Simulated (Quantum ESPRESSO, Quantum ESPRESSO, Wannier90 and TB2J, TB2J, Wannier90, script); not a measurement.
## GaFe3: do exchange couplings predict the energies of magnetic orders?

Aim: exchange couplings of GaFe3 from a Wannier model, and a test of them on the energies of other orders.

Program: Quantum ESPRESSO, Wannier90 and TB2J. Level of theory: PBE, plane waves, collinear spins. Results are calculated unless marked as measured.

This is a report of a sequence of runs, with most program output left out.

## 1. Starting point

It takes space group Pm-3m (No. 221, cubic). The conventional cell has a = 3.701 Å, b = 3.701 Å, c = 3.701 Å, α = 90.00°, β = 90.00°, γ = 90.00°. Ga has 12 Fe at 2.62 Å nearest. Fe has 4 Ga at 2.62 Å and 8 Fe at 2.62 Å nearest. Farther neighbours are not listed.

The cell is taken from the Crystallography Open Database. 

## 2. The magnetic state

Isotropic couplings come from the two spin channels of a collinear state, so this run has no spin–orbit coupling. It also sets the energy scale for the windows.

Starting order: parallel moments.

scf.in reads:

```
&control
  calculation = 'scf', prefix = 'w', outdir = './tmp', pseudo_dir = './pseudo'
/
&system
  ibrav = 0, nat = 4, ntyp = 2
  ecutwfc = 77
  occupations = 'smearing', smearing = 'fd', degauss = 0.003675
  nbnd = 51
  nspin = 2
  starting_magnetization(2) = 0.262
/
&electrons
  conv_thr = 1e-09, mixing_beta = 0.2, mixing_mode = 'TF', electron_maxstep = 100
/
CELL_PARAMETERS angstrom
 3.70100000 0.00000000 0.00000000
 0.00000000 3.70100000 0.00000000
 0.00000000 0.00000000 3.70100000
ATOMIC_SPECIES
 Ga 1.0 Ga.upf
 Fe 1.0 Fe.upf
ATOMIC_POSITIONS crystal
 Ga 0.00000000 0.00000000 0.00000000
 Fe 0.00000000 0.50000000 0.50000000
 Fe 0.50000000 0.00000000 0.50000000
 Fe 0.50000000 0.50000000 0.00000000
K_POINTS automatic
 6 6 6 0 0 0
```

Command:

```
OMP_NUM_THREADS=1 mpirun -n 4 pw.x -nk 4 -in scf.in > scf.out
```

Run time: 69 s. Hardware: 4 MPI ranks of Arm Neoverse N1, shared host.

This step gave:

| Property | Result |
| --- | --- |
| Fermi energy | 16.78 eV |
| magnetization | 7.08 μB |
| absolute magnetization | 7.79 μB |

Spin moment in the sphere by atom:

```csv
atom,spin moment in the sphere (μB)
Ga1,-0.13
Fe2,2.46
Fe3,2.46
Fe4,2.46
```

The run ends ferromagnetic, in the typed pattern.

## 3. States on the Wannier mesh

This interface needs every point of a uniform mesh, without symmetry, and many empty states for the outer window.

nscf.in reads:

```
&control
  calculation = 'nscf', prefix = 'w', outdir = './tmp', pseudo_dir = './pseudo', verbosity = 'low'
/
&system
  ibrav = 0, nat = 4, ntyp = 2
  ecutwfc = 77
  occupations = 'smearing', smearing = 'fd', degauss = 0.003675
  nbnd = 81
  nspin = 2
  starting_magnetization(2) = 0.262
  nosym = .true., noinv = .true.
/
&electrons
  conv_thr = 1e-09, mixing_beta = 0.2, mixing_mode = 'TF', electron_maxstep = 100, diago_full_acc = .true.
/
CELL_PARAMETERS angstrom
 3.70100000 0.00000000 0.00000000
 0.00000000 3.70100000 0.00000000
 0.00000000 0.00000000 3.70100000
ATOMIC_SPECIES
 Ga 1.0 Ga.upf
 Fe 1.0 Fe.upf
ATOMIC_POSITIONS crystal
 Ga 0.00000000 0.00000000 0.00000000
 Fe 0.00000000 0.50000000 0.50000000
 Fe 0.50000000 0.00000000 0.50000000
 Fe 0.50000000 0.50000000 0.00000000
K_POINTS crystal
64
 0.0000000000 0.0000000000 0.0000000000 0.01562500
 0.0000000000 0.0000000000 0.2500000000 0.01562500
 0.0000000000 0.0000000000 0.5000000000 0.01562500
 ... (the rest of the uniform mesh)
```

Command:

```
OMP_NUM_THREADS=1 mpirun -n 4 pw.x -nk 4 -in nscf.in > nscf.out
```

Run time: 3.6 min. Hardware: 4 MPI ranks.

## 4. The interface to Wannier90, spin up

Overlaps and projections are written for Wannier90; the same call with spin_component = 'down' serves the other channel.

pw2wan.in reads:

```
&inputpp
  outdir = './tmp', prefix = 'w', seedname = 'w_up'
  write_mmn = .true., write_amn = .true., spin_component = 'up'
/
```

Command:

```
OMP_NUM_THREADS=1 mpirun -n 4 pw2wannier90.x -in pw2wan.in > pw2wannier90_up.out
```

Elapsed: 42 s, on 4 MPI ranks; 2.7 min of CPU time.

## 5. Wannier90, spin up

Wannier90 first disentangles the subspace, then fixes the gauge.

w_up.win reads:

```
num_wann = 31
num_bands = 64
exclude_bands = 1-17
dis_win_max = 60.36
dis_froz_max = 19.78
dis_num_iter = 200
dis_conv_tol = 1e-7
dis_mix_ratio = 0.8
num_iter = 100
conv_tol = 1e-6
conv_window = 4
num_print_cycles = 50
guiding_centres = true
write_hr = true
write_xyz = true
begin projections
f=0.000000,0.000000,0.000000:s;p
f=0.000000,0.500000,0.500000:s;p;d
f=0.500000,0.000000,0.500000:s;p;d
f=0.500000,0.500000,0.000000:s;p;d
end projections
begin unit_cell_cart
ang
 3.70100000 0.00000000 0.00000000
 0.00000000 3.70100000 0.00000000
 0.00000000 0.00000000 3.70100000
end unit_cell_cart
begin atoms_frac
Ga 0.00000000 0.00000000 0.00000000
Fe 0.00000000 0.50000000 0.50000000
Fe 0.50000000 0.00000000 0.50000000
Fe 0.50000000 0.50000000 0.00000000
end atoms_frac
mp_grid = 4 4 4
begin kpoints
 0.0000000000 0.0000000000 0.0000000000
 0.0000000000 0.0000000000 0.2500000000
 0.0000000000 0.0000000000 0.5000000000
 ... (the rest of the uniform mesh)
end kpoints
```

Command:

```
OMP_NUM_THREADS=1 mpirun -n 4 wannier90.x w_up > wannier90_up.out
```

Read from the output:

```
gauge-invariant spread : 19.35 Å²
diagonal spread        : 0.004015 Å²
off-diagonal spread    : 7.536 Å²
total spread           : 26.89 Å²
```

Interpolated by postw90 (geninterp) along a path through the zone, the model misses the run's bands near the Fermi energy by 19 meV r.m.s. (97 meV at most).

## 6. Wannier90, spin down

w_dn.win is the same file as w_up.win; the overlaps are those of the other spin channel.

Command:

```
OMP_NUM_THREADS=1 mpirun -n 4 wannier90.x w_dn > wannier90_dn.out
```

Numbers from this step:

```yaml
gauge_invariant_spread: 20.00 Å²
diagonal_spread: 0.01100 Å²
off_diagonal_spread: 8.258 Å²
total_spread: 28.27 Å²
```

Interpolated by postw90 (geninterp) along a path through the zone, the model misses the run's bands near the Fermi energy by 6.9 meV r.m.s. (42 meV at most).

## 7. Couplings by TB2J, mesh 7×7×7

TB2J builds Green's functions from the two spin models and rotates the on-site exchange splitting of each magnetic atom.

Command:

```
OMP_NUM_THREADS=1 wann2J.py --posfile POSCAR --efermi 16.7772 --kmesh 7 7 7 --elements Fe --prefix_up w_up --prefix_down w_dn --emin -11.4 --nz 60 --rcut 8 --np 1 --output_path TB2J_results > tb2j.out
```

The first shells (meV; mean, least and largest); the sums below use all pairs:

```csv
pair,distance (Å),pairs,mean,least,largest
Fe-Fe,2.617,24,12.3,-24.7,39.1
Fe-Fe,3.701,18,5.35,-4.38,21.5
Fe-Fe,4.533,48,-0.301,-10.5,7.10
Fe-Fe,5.234,36,-1.44,-5.82,3.56
Fe-Fe,5.852,48,0.524,-1.62,2.55
Fe-Fe,6.410,24,-1.46,-3.01,-0.227
Fe-Fe,6.924,96,0.118,-1.61,2.41
Fe-Fe,7.402,18,0.271,-0.693,0.884
```

A run on the coarser mesh 5×5×5 gave 12.5 meV for the first shell, close to this value; farther shells can move more.

## 8. Order with parallel moments +++

Each order is converged on its own, with no rigid moments, to test what the couplings predict.

order.in reads:

```
&control
  calculation = 'scf', prefix = 'w', outdir = './tmp', pseudo_dir = './pseudo'
/
&system
  ibrav = 0, nat = 4, ntyp = 2
  ecutwfc = 77
  occupations = 'smearing', smearing = 'fd', degauss = 0.003675
  nspin = 2
  starting_magnetization(2) = 0.262
/
&electrons
  conv_thr = 1e-07, mixing_beta = 0.25, mixing_mode = 'local-TF', electron_maxstep = 100
/
CELL_PARAMETERS angstrom
 3.70100000 0.00000000 0.00000000
 0.00000000 3.70100000 0.00000000
 0.00000000 0.00000000 3.70100000
ATOMIC_SPECIES
 Ga 1.0 Ga.upf
 Fe 1.0 Fe.upf
ATOMIC_POSITIONS crystal
 Ga 0.00000000 0.00000000 0.00000000
 Fe 0.00000000 0.50000000 0.50000000
 Fe 0.50000000 0.00000000 0.50000000
 Fe 0.50000000 0.50000000 0.00000000
K_POINTS automatic
 8 8 8 0 0 0
```

Command:

```
OMP_NUM_THREADS=1 mpirun -n 4 pw.x -nk 4 -in order.in > order.out
```

Elapsed: 69 s, on 4 MPI ranks; 4.5 min of CPU time.

The typed signs were kept, and the largest moment is 2.48 μB.

## 9. Order antiferro q=(0,1/2,1/2) +−+−+−

The next order is run with the same settings on a mesh of roughly like spacing.

order.in reads:

```
&control
  calculation = 'scf', prefix = 'w', outdir = './tmp', pseudo_dir = './pseudo'
/
&system
  ibrav = 0, nat = 8, ntyp = 3
  ecutwfc = 77
  occupations = 'smearing', smearing = 'fd', degauss = 0.003675
  nspin = 2
  starting_magnetization(2) = 0.262
  starting_magnetization(3) = -0.262
/
&electrons
  conv_thr = 1e-07, mixing_beta = 0.25, mixing_mode = 'local-TF', electron_maxstep = 100
/
CELL_PARAMETERS angstrom
 3.70100000 0.00000000 0.00000000
 0.00000000 7.40200000 0.00000000
 0.00000000 3.70100000 3.70100000
ATOMIC_SPECIES
 Ga 1.0 Ga.upf
 Fe1 1.0 Fe.upf
 Fe2 1.0 Fe.upf
ATOMIC_POSITIONS crystal
 Ga 0.00000000 0.00000000 0.00000000
 Ga 0.00000000 0.50000000 0.00000000
 Fe1 0.00000000 0.00000000 0.50000000
 Fe2 0.00000000 0.50000000 0.50000000
 Fe1 0.50000000 0.75000000 0.50000000
 Fe2 0.50000000 0.25000000 0.50000000
 Fe1 0.50000000 0.25000000 0.00000000
 Fe2 0.50000000 0.75000000 0.00000000
K_POINTS automatic
 8 8 8 0 0 0
```

The job ended after 32 min (4 MPI ranks; 2.1 h of CPU time).

The typed signs were kept, and the largest moment is 2.41 μB.

## 10. Order antiferro q=(0,0,1/2) +−+−+−

This run holds the same structure in another cell (b 7.402 → 3.701 Å, c 5.234 → 7.402 Å, α 45.0 → 90.0°).

order.in reads:

```
&control
  calculation = 'scf', prefix = 'w', outdir = './tmp', pseudo_dir = './pseudo'
/
&system
  ibrav = 0, nat = 8, ntyp = 3
  ecutwfc = 77
  occupations = 'smearing', smearing = 'fd', degauss = 0.003675
  nspin = 2
  starting_magnetization(2) = 0.262
  starting_magnetization(3) = -0.262
/
&electrons
  conv_thr = 1e-07, mixing_beta = 0.25, mixing_mode = 'local-TF', electron_maxstep = 100
/
CELL_PARAMETERS angstrom
 3.70100000 0.00000000 0.00000000
 0.00000000 3.70100000 0.00000000
 0.00000000 0.00000000 7.40200000
ATOMIC_SPECIES
 Ga 1.0 Ga.upf
 Fe1 1.0 Fe.upf
 Fe2 1.0 Fe.upf
ATOMIC_POSITIONS crystal
 Ga 0.00000000 0.00000000 0.00000000
 Ga 0.00000000 0.00000000 0.50000000
 Fe1 0.00000000 0.50000000 0.25000000
 Fe2 0.00000000 0.50000000 0.75000000
 Fe1 0.50000000 0.00000000 0.25000000
 Fe2 0.50000000 0.00000000 0.75000000
 Fe1 0.50000000 0.50000000 0.00000000
 Fe2 0.50000000 0.50000000 0.50000000
K_POINTS automatic
 8 8 4 0 0 0
```

Elapsed: 8.3 min, on 4 MPI ranks; 33 min of CPU time.

The typed signs were kept, and the largest moment is 2.49 μB.

## 11. Prediction against energy

With E = −Σ J e·e over ordered pairs, the couplings give each order's energy by summing J times the product of the signs. Wavevectors q are fractions of the reciprocal vectors of the primitive cell. Both columns are counted from the first order, in meV a magnetic atom.

```csv
order,largest moment (μB),self-consistent,from the couplings
ferro +++,2.48,0.0,0.0
"antiferro q=(0,1/2,1/2) +−+−+−",2.41,219.4,185.4
"antiferro q=(0,0,1/2) +−+−+−",2.49,145.6,45.4
```

## 12. What came out

| Quantity | Value |
| --- | --- |
| energy of antiferro q=(0,1/2,1/2) +−+−+− above the first order | 219.4 meV self-consistent, 185.4 meV from the couplings |
| energy of antiferro q=(0,0,1/2) +−+−+− above the first order | 145.6 meV self-consistent, 45.4 meV from the couplings |

What this shows: For antiferro q=(0,1/2,1/2) +−+−+− the couplings predict 185.4 meV and the self-consistent runs give 219.4 meV, a ratio of 0.85. For antiferro q=(0,0,1/2) +−+−+− the couplings predict 45.4 meV and the self-consistent runs give 145.6 meV, a ratio of 0.31. Of the orders run, ferro +++ lies lowest. Bonds that symmetry makes equal differ by up to 163 % of the largest coupling, so the Wannier model or TB2J's handling of it breaks the symmetry, and the couplings are unreliable; the predicted energies can change with the choice among symmetry-equal directions of an order. The couplings reach to 7.9 Å, describe small rotations about one state, and rest on the on-site splitting alone; TB2J also has known faults with misplaced Wannier centres. Other orders than these were not tried.

[Logs and program files are shortened in this print: banners, set-up blocks, solver, clock and traceback lines can be left out without a mark of their own.]

[Logs are printed without paths, hosts, clocks, repeated set-up lines and the standing remarks that a program may print on its own settings, such as how far it seeks lower states.]

[Hosts, paths, dates, database ids (printed as entryN), source tags and the programs' standing remarks are cut or masked in the printed files.]

[Where a cell is said to come from a database of computed structures, the database is the Materials Project.]

[Lattice constants of own cells that a recipe calls measured were typed without a cited source.]

[This study's Quantum ESPRESSO runs used version 7.5.]
